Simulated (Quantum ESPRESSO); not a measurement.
## Wannier-interpolated electron–phonon scattering in ZrN (Fm-3m)

How strongly do phonons scatter the electrons of ZrN (Fm-3m), and how dense must the meshes be?

Calculated with Quantum ESPRESSO 7.5; DFT LDA, scalar-relativistic, plane waves, PseudoDojo 0.4.1 norm-conserving pseudopotentials.

### 1. The starting structure

It takes space group Fm-3m (No. 225, cubic). Conventional cell: a = 4.600 Å, b = 4.600 Å, c = 4.600 Å, α = 90.00°, β = 90.00°, γ = 90.00°. Nearest to Zr lie 6 N at 2.30 Å. Nearest to N lie 6 Zr at 2.30 Å. Farther neighbours and most contacts between anions are not listed.

### 2. Relaxation

The cell is relaxed under the functional used for all that follows.

relax.in

```
&control
   calculation = 'vc-relax'
   prefix = 'x'
   outdir = './tmp'
   pseudo_dir = './pseudo'
   tprnfor = .true.
   tstress = .true.
   etot_conv_thr = 1.0d-05
   forc_conv_thr = 4.0d-04
/
&system
   ibrav = 0
   nat = 2
   ntyp = 2
   ecutwfc = 84.0
   occupations = 'smearing'
   smearing = 'mv'
   degauss = 0.02
/
&electrons
   conv_thr = 1.0d-11
/
&ions
/
&cell
   press_conv_thr = 0.4
/
ATOMIC_SPECIES
 Zr     91.2240  Zr.upf
 N      14.0070  N.upf
CELL_PARAMETERS angstrom
     0.000000000    2.300000000    2.300000000
     2.300000000    0.000000000    2.300000000
     2.300000000    2.300000000    0.000000000
ATOMIC_POSITIONS crystal
 Zr     0.500000000   0.500000000   0.500000000
 N      0.000000000   0.000000000   0.000000000
K_POINTS automatic
 9 9 9 0 0 0
```

On the command line:

```sh
$ OMP_NUM_THREADS=1 mpirun -n 8 pw.x -nk 8 -in relax.in > relax.out
```

What it wrote:

```text
Program PWSCF v.7.5

     This program is part of the open-source Quantum ESPRESSO suite
     for quantum simulation of materials; please cite
         "P. Giannozzi et al., J. Phys.:Condens. Matter 21 395502 (2009);
         "P. Giannozzi et al., J. Phys.:Condens. Matter 29 465901 (2017);
         "P. Giannozzi et al., J. Chem. Phys. 152 154105 (2020);
     in publications or presentations arising from this work. More details at

     Message from routine setup:
     using ibrav=0 with symmetry is DISCOURAGED, use correct ibrav instead

     G-vector sticks info
     --------------------
     sticks:   dense  smooth     PW     G-vecs:    dense   smooth      PW
     Sum         871     871    253                16961    16961    2741

     Using Slab Decomposition

     bravais-lattice index     =            0
     lattice parameter (alat)  =       6.1467  a.u.
     unit-cell volume          =     164.2140 (a.u.)^3
     number of atoms/cell      =            2
     number of atomic types    =            2
     number of electrons       =        17.00
     number of Kohn-Sham states=           13
     kinetic-energy cutoff     =      84.0000  Ry
     charge density cutoff     =     336.0000  Ry
     scf convergence threshold =      1.0E-11
     mixing beta               =       0.7000
     number of iterations used =            8  plain     mixing
     energy convergence thresh.=      1.0E-05
     force convergence thresh. =      4.0E-04
     press convergence thresh. =      4.0E-01
     Exchange-correlation= SLA  PW   NOGX NOGC
                           (   1   4   0   0   0   0   0)
     nstep                     =           50

     celldm(1)=   6.146696  celldm(2)=   0.000000  celldm(3)=   0.000000
     celldm(4)=   0.000000  celldm(5)=   0.000000  celldm(6)=   0.000000

     crystal axes: (cart. coord. in units of alat)
               a(1) = (   0.000000   0.707107   0.707107 )
               a(2) = (   0.707107   0.000000   0.707107 )
               a(3) = (   0.707107   0.707107   0.000000 )
[...]
estimated scf accuracy    <          1.8E-10 Ry
     estimated scf accuracy    <          1.1E-11 Ry
     number of Kohn-Sham states=           13
     number of k points=    35  Marzari-Vanderbilt smearing, width (Ry)=  0.0200
     estimated scf accuracy    <       0.57412738 Ry
     estimated scf accuracy    <       1.45060704 Ry
     estimated scf accuracy    <       0.00393979 Ry
     estimated scf accuracy    <       0.00277847 Ry
     estimated scf accuracy    <       0.00053366 Ry
     estimated scf accuracy    <       0.00002350 Ry
     estimated scf accuracy    <       0.00000089 Ry
     estimated scf accuracy    <       0.00000064 Ry
     estimated scf accuracy    <       0.00000020 Ry
     estimated scf accuracy    <          1.8E-09 Ry
     estimated scf accuracy    <          1.3E-10 Ry
     estimated scf accuracy    <          4.7E-10 Ry
     estimated scf accuracy    <          3.5E-11 Ry
     estimated scf accuracy    <          9.1E-13 Ry
     estimated scf accuracy    <          1.5E-12 Ry
     estimated scf accuracy    <          9.4E-13 Ry
     the Fermi energy is    18.1881 ev
!    total energy              =    -122.39152491 Ry
     estimated scf accuracy    <          3.1E-14 Ry
     convergence has been achieved in  17 iterations
          total   stress  (Ry/bohr**3)                   (kbar)     P=       -0.17
   JOB DONE.
```

It took 25 s on 8 MPI ranks of Arm Neoverse N1, shared host; 3.3 min of CPU time.

Numbers from this step:

```
free energy     : -1665.2215 eV
pressure        : -0.017 GPa
volume per atom : 11.59 Å³/atom
```

The volume ends at 11.59 Å³ an atom, -4.7 % from the start.

### 3. Ground state

Linear response needs a tightly converged ground state.

scf.in

```
&control
   calculation = 'scf'
   prefix = 'x'
   outdir = './tmp'
   pseudo_dir = './pseudo'
   tprnfor = .true.
   tstress = .true.
/
&system
   ibrav = 0
   nat = 2
   ntyp = 2
   ecutwfc = 84.0
   occupations = 'smearing'
   smearing = 'mv'
   degauss = 0.02
/
&electrons
   conv_thr = 1.0d-12
/
ATOMIC_SPECIES
 Zr     91.2240  Zr.upf
 N      14.0070  N.upf
CELL_PARAMETERS angstrom
     0.000000000    2.263199100    2.263199100
     2.263199100    0.000000000    2.263199100
     2.263199100    2.263199100    0.000000000
ATOMIC_POSITIONS crystal
 Zr     0.500000000   0.500000000   0.500000000
 N      0.000000000   0.000000000   0.000000000
K_POINTS automatic
 9 9 9 0 0 0
```

On the command line:

```sh
$ OMP_NUM_THREADS=1 mpirun -n 8 pw.x -nk 8 -in scf.in > scf.out
```

What it wrote:

```text
[banner, memory and clock lines left out]
[...]
number of Kohn-Sham states=           13
     number of k points=    35  Marzari-Vanderbilt smearing, width (Ry)=  0.0200
     estimated scf accuracy    <       0.58143244 Ry
     estimated scf accuracy    <       1.47670286 Ry
     estimated scf accuracy    <       0.00455814 Ry
     estimated scf accuracy    <       0.00331628 Ry
     estimated scf accuracy    <       0.00149154 Ry
     estimated scf accuracy    <       0.00024403 Ry
     estimated scf accuracy    <       0.00000313 Ry
     estimated scf accuracy    <       0.00000131 Ry
     estimated scf accuracy    <       0.00000004 Ry
     estimated scf accuracy    <       0.00000004 Ry
     estimated scf accuracy    <       0.00000001 Ry
     estimated scf accuracy    <          2.1E-09 Ry
     estimated scf accuracy    <          1.2E-11 Ry
     estimated scf accuracy    <          2.9E-11 Ry
     estimated scf accuracy    <          1.0E-12 Ry
     the Fermi energy is    18.1881 ev
!    total energy              =    -122.39152491 Ry
     estimated scf accuracy    <          1.4E-14 Ry
     convergence has been achieved in  16 iterations
          total   stress  (Ry/bohr**3)                   (kbar)     P=       -0.17
```

Elapsed: 6.9 s, on 8 MPI ranks.

Numbers from this step:

```
Fermi energy : 18.19 eV
```

The Fermi level lies at 18.19 eV and the pressure is -0.017 GPa.

(Part 1 of 4 ends here.)

[The logs of pw.x and epw.x are selected lines.]

[Logs are printed without paths, hosts, clocks, repeated set-up lines and the standing remarks that a program may print on its own settings, such as how far it seeks lower states.]

[Hosts, paths, dates, database ids (printed as entryN), source tags and the programs' standing remarks are cut or masked in the printed files.]
